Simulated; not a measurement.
**Charge state +1 of Li_i (8-fold void) in LiF (Fm-3m)**

Aim: the structure, spin and electronic states of Li_i (8-fold void) in LiF (Fm-3m) with charge +1. The model is a cell of 54 host atoms with 1 Li put in.

Main program and level: unnamed code; plane-wave PAW DFT, PBEsol and HSE06; relaxation and single points of a defect supercell at fixed charge in a uniform background.

Most raw output is cut from this account.

## Step 1: Starting point

The cell holds 55 atoms: 28 Li and 27 F. Its edges and angles: a = 8.499 Å, b = 8.499 Å, c = 8.499 Å, α = 60.0°, β = 60.0°, γ = 60.0°. It derives from LiF (space group Fm-3m). Nearest the centre at fractional (0.083, 0.750, 0.750): Li55 at 0.00 Å, Li17 at 1.73 Å, F54 at 1.73 Å, F16 at 1.73 Å, F12 at 1.73 Å, Li5 at 1.73 Å, Li13 at 1.73 Å, Li35 at 1.73 Å. The cell carries charge +1.

As a file:

```xyz
55
Lattice="0.0000 6.0099 6.0099 6.0099 0.0000 6.0099 6.0099 6.0099 0.0000" Properties=species:S:1:pos:R:3 pbc="T T T"
Li    0.0000    0.0000    0.0000
F     2.0033    2.0033    2.0033
Li    2.0033    2.0033    0.0000
F     4.0066    4.0066    2.0033
Li    4.0066    4.0066    0.0000
F     6.0099    6.0099    2.0033
Li    2.0033    0.0000    2.0033
F     4.0066    2.0033    4.0066
Li    4.0066    2.0033    2.0033
F     6.0099    4.0066    4.0066
Li    6.0099    4.0066    2.0033
F     8.0132    6.0099    4.0066
Li    4.0066    0.0000    4.0066
F     6.0099    2.0033    6.0099
Li    6.0099    2.0033    4.0066
F     8.0132    4.0066    6.0099
Li    8.0132    4.0066    4.0066
F    10.0165    6.0099    6.0099
Li    0.0000    2.0033    2.0033
F     2.0033    4.0066    4.0066
Li    2.0033    4.0066    2.0033
F     4.0066    6.0099    4.0066
Li    4.0066    6.0099    2.0033
F     6.0099    8.0132    4.0066
Li    2.0033    2.0033    4.0066
F     4.0066    4.0066    6.0099
Li    4.0066    4.0066    4.0066
F     6.0099    6.0099    6.0099
Li    6.0099    6.0099    4.0066
F     8.0132    8.0132    6.0099
Li    4.0066    2.0033    6.0099
F     6.0099    4.0066    8.0132
Li    6.0099    4.0066    6.0099
F     8.0132    6.0099    8.0132
Li    8.0132    6.0099    6.0099
F    10.0165    8.0132    8.0132
Li    0.0000    4.0066    4.0066
F     2.0033    6.0099    6.0099
Li    2.0033    6.0099    4.0066
F     4.0066    8.0132    6.0099
Li    4.0066    8.0132    4.0066
F     6.0099   10.0165    6.0099
Li    2.0033    4.0066    6.0099
F     4.0066    6.0099    8.0132
Li    4.0066    6.0099    6.0099
F     6.0099    8.0132    8.0132
Li    6.0099    8.0132    6.0099
F     8.0132   10.0165    8.0132
Li    4.0066    4.0066    8.0132
F     6.0099    6.0099   10.0165
Li    6.0099    6.0099    8.0132
F     8.0132    8.0132   10.0165
Li    8.0132    8.0132    8.0132
F    10.0165   10.0165   10.0165
Li    9.0148    5.0082    5.0082
```

Known beforehand: the electronic dielectric constant, 2.09, and the static one, 9.46, from a response run on this crystal (DFPT, PBEsol) at that run's own cell.

The cell's shortest repeat is 8.5 Å.

## Step 2: Relaxing the atoms, PBEsol

Each atom starts 0.05 Å or so off its site in a random direction: a symmetric start keeps its symmetry, and would miss off-centre moves and Jahn–Teller distortions. Forces are taken at one point at (¼, ¼, ¼). The cell holds 1 electron fewer than the neutral one, with a uniform background that keeps it neutral on the whole.

qp1.relax/input.yaml

```yaml
crystal:
  lattice:
    - [0.0, 2.00329385, 2.00329385]
    - [2.00329385, 0.0, 2.00329385]
    - [2.00329385, 2.00329385, 0.0]
  atoms:
    - { symbol: Li, position: [0.0, 0.0, 0.0] }
    - { symbol: F, position: [0.5, 0.5, 0.5] }
  supercell: [3, 3, 3]
  defects: [{ interstitial: { symbol: Li, position: [0.083333, 0.75, 0.75] } }]
total_charge: 1
basis:
  ecutwfc: 420
  xc_grid: 2
hamiltonian:
  xc: pbesol
  pseudopotentials: { kind: paw, paw: { folder: soft_1 }, xc_functional: pbe }
kpoints:
  mp_grid: { grid: [1, 1, 1], shift: [0.25, 0.25, 0.25] }
scf:
  occupations: { method: fixed }
  max_iter: 80
output:
  forces: true
  charged_corrections:
    epsilon: 2.09
    static_epsilon: 9.46
    defect_position: [0.083333, 0.75, 0.75]
relax:
  f_tol: 0.02
  max_steps: 60
  random_displacement: { amplitude: 0.05, seed: 2154 }
checkpoint:
  write: "../qp1.relax.run"
  compress: false
  write_wavefunctions: true
  write_every: 100000
```

Run with:

```bash
dft run input.yaml --threads 8 --pin off --max-ram 18841MiB --backend cpu --events-out ev --progress --plain --runs-dir out
```

The job ended after 9.6 s (8 threads of Arm Neoverse V2, shared host; peak memory 0.83 GiB; 64 s of CPU time).

Step by step:

```
step  energy less that of the first step (eV)  largest force component (eV/Å)
   1                                   0.0000                          2.0824
   2                                  -1.2329                          1.5043
   3                                  -2.4514                          0.5059
   4                                  -2.6427                          0.0205
   5                                  -2.6427                          0.0207
   6                                  -2.6432                          0.0065
```

The atoms that moved most (Å, from the sites as typed, ahead of the random displacement, the mean shift of all atoms taken out):

```
atom      dx      dy      dz  length
Li17  -0.215  -0.215  -0.215   0.372
Li13   0.212   0.212  -0.209   0.366
 Li5   0.212  -0.209   0.212   0.365
Li35  -0.209   0.212   0.211   0.365
Li25  -0.010   0.028  -0.010   0.031
Li23   0.010   0.010   0.028   0.031
Li37   0.028  -0.010  -0.010   0.031
Li21  -0.010  -0.010   0.028   0.031
```

The largest force component ends at 0.0065 eV/Å, within the tolerance of 0.02 eV/Å. The energy fell by 2.64 eV, counted from the randomly displaced start.

Neighbours of Li55 at the end:

```
atom  distance (Å)
 F12         1.730
 F16         1.730
 F54         1.731
 F18         1.735
Li17         2.101
Li13         2.102
 Li5         2.102
Li35         2.103
```

## Step 3: Relaxing the atoms, HSE06

A change of functional changes the forces, most of all where a carrier localises, so the structure is relaxed again under HSE06.

The sampling is now the zone centre alone.

qp1.hrelax/input.yaml

```yaml
crystal:
  checkpoint: "../qp1.relax.run"
  host: checkpoint
total_charge: 1
basis:
  ecutwfc: 420
  xc_grid: 2
hamiltonian:
  xc: hse06
  pseudopotentials: { kind: paw, paw: { folder: soft_1 } }
kpoints:
  mp_grid: { grid: [1, 1, 1] }
scf:
  occupations: { method: fixed }
  max_iter: 80
output:
  forces: true
  charged_corrections:
    epsilon: 2.09
    static_epsilon: 9.46
    defect_position: [0.083333, 0.75, 0.75]
relax:
  f_tol: 0.03
  max_steps: 40
  escape_saddle: false
checkpoint:
  read: "../qp1.relax.run"
  write: "../qp1.hrelax.run"
  compress: false
  write_wavefunctions: true
  write_every: 100000
```

Wall time 21 s (8 threads); peak memory 0.99 GiB.

Hardly anything moved in the relaxation; the energy changed by under 0.2 meV an atom.

The largest force component ends at 0.0207 eV/Å, within the tolerance of 0.03 eV/Å. The energy fell by 0.00 eV.

Neighbours of Li55 at the end:

```
atom  distance (Å)
 F12         1.729
 F16         1.729
 F54         1.730
 F18         1.733
Li17         2.102
Li13         2.103
 Li5         2.103
Li35         2.103
```

## Step 4: Single point on the relaxed structure

This run also reports how far each state near the gap is spread.

qp1.hyb/input.yaml

```yaml
crystal:
  checkpoint: "../qp1.hrelax.run"
  host: checkpoint
total_charge: 1
basis:
  ecutwfc: 420
  xc_grid: 2
hamiltonian:
  xc: hse06
  pseudopotentials: { kind: paw, paw: { folder: soft_1 } }
kpoints:
  mp_grid: { grid: [1, 1, 1] }
scf:
  occupations: { method: fixed }
  max_iter: 80
output:
  forces: true
  charged_corrections:
    epsilon: 2.09
    static_epsilon: 9.46
    defect_position: [0.083333, 0.75, 0.75]
  eigenvalues: true
  eigenstates: { localisation: true }
  populations: true
checkpoint:
  read: "../qp1.hrelax.run"
  write: "../qp1.hyb.run"
  compress: false
  write_wavefunctions: false
  write_every: 100000
```

The job ended after 9.7 s (8 threads; peak memory 0.99 GiB; 65 s of CPU time).

States next to the filling edge at the first k-point, on the run's own zero (eigenstates.tsv). The participation number counts the atoms that a state is spread over, of 55; bands count from 0.

```
spin  band  energy (eV)  occupation  participation  largest share on  share
both   130       -0.642        2.00            8.1               F46   0.30
both   131       -0.642        2.00            8.4               F46   0.30
both   132       -0.642        2.00            8.2               F46   0.30
both   133       -0.483        2.00           16.8               F22   0.13
both   134       -0.483        2.00           16.9               F26   0.12
both   135       -0.483        2.00           16.3               F38   0.14
both   136       11.035        0.00           50.0               F12   0.03
both   137       12.495        0.00           39.2               F20   0.04
both   138       12.576        0.00           39.3               F18   0.07
both   139       12.579        0.00           39.7               F16   0.06
both   140       12.579        0.00           39.8               F12   0.06
```

Under HSE06 at the zone centre alone, the highest filled state is spread over 16 of 55 atoms, and the lowest empty one, 11.52 eV above it, is spread over 50 of 55 atoms.

Löwdin populations of the atoms near the centre, and their excess over far atoms of the same element, which can also hold differences between inequivalent host sites (the log counts sites from 0):

```
atom  distance from the centre (Å)  electrons  excess
Li55                          0.01      2.200  -0.005
 F16                          1.73      7.733  -0.007
 F18                          1.73      7.733  -0.008
 F12                          1.73      7.733  -0.007
 F54                          1.74      7.733  -0.007
Li35                          2.10      2.200  -0.005
 Li5                          2.10      2.200  -0.005
Li17                          2.11      2.200  -0.005
```

## Step 5: Single point on the relaxed structure

The energy is taken again at one point at (¼, ¼, ¼), on the same structure.

The sampling is now one point at (¼, ¼, ¼).

qp1.hybq/input.yaml, as its differences from qp1.hyb/input.yaml of step 4:

```diff
@@ -11,3 +11,3 @@
 kpoints:
-  mp_grid: { grid: [1, 1, 1] }
+  mp_grid: { grid: [1, 1, 1], shift: [0.25, 0.25, 0.25] }
 scf:
@@ -22,7 +22,5 @@
   eigenvalues: true
-  eigenstates: { localisation: true }
-  populations: true
 checkpoint:
   read: "../qp1.hrelax.run"
-  write: "../qp1.hyb.run"
+  write: "../qp1.hybq.run"
   compress: false
```

It took 27 s on 8 threads; peak memory 1.2 GiB; 3.3 min of CPU time.

Under HSE06 at one point at (¼, ¼, ¼) the largest force component on this structure is 0.02 eV/Å. Filled and empty levels lie 11.75 eV apart.

From the caveats of place-levels on the HSE06 run of this state at one point at (¼, ¼, ¼), each cut to its opening words:

- charge +1: how wide its charge is, is not read beside other atoms or cores, and a band state would take no correction
- charge +1: its alignment with the host at atomic sites is doubtful: the mean over the far sites moves by -0.0535 eV from their farther parts to their nearer, more than [...]
- charge +1: its displacements don't fall off away from the defect: farther atoms stand 0.013 Å off the host's places

## Step 6: Outcome

| Property | Result |
| --- | --- |
| charge | +1 |
| total moment | none, the run has no spin polarisation |
| energy gained in the first finished relaxation of this state as set up | 2.64 eV, from the start as set up |
| largest displacement from the places given at the start (HSE06) | 0.38 Å, counted against the far atoms |
| neighbours of Li55 (HSE06) | F 1.73, F 1.73, F 1.73, F 1.73, Li 2.10, Li 2.10, Li 2.10, Li 2.10 Å |
| correction by place-levels, image charge and alignment (HSE06) | 0.46 eV |
| highest filled state at the first k-point | spread over 16 of 55 atoms |
| lowest empty state at the first k-point | 11.52 eV above it, spread over 50 of 55 atoms |

In words: At charge +1 the cell relaxes by 2.64 eV from its start (a figure that depends in part on that start) in its first finished relaxation; after the last one (HSE06) atoms stand up to 0.38 Å from the places given at the start; at the first k-point the highest filled state is spread over 16 of 55 atoms and the lowest empty one lies 11.52 eV above it. place-levels (HSE06) holds charge +1 at 0 μB, and puts (+1/0) at 11.08 eV (no change of the lowest state) above the valence top, with a gap of 11.55 eV. The energy fell by 2.643 eV from the randomly displaced start; against the sites as typed, Li17 ends farthest off, by 0.37 Å, once the mean shift is taken out. What this leaves open: one k-point off the zone centre stands for the whole zone; the images are only 8.5 Å apart.

[Logs are printed without paths, hosts, clocks, repeated set-up lines and the standing remarks that a program may print on its own settings, such as how far it seeks lower states.]

[Hosts, paths, dates, database ids (printed as entryN), source tags and the programs' standing remarks are cut or masked in the printed files.]

[A defect's name tells the site on which it was built; relaxed atoms can leave that site.]

[For some hosts the program warned that the k-mesh of the response run may be too coarse for force constants and the static dielectric constant; such warnings are not shown here.]
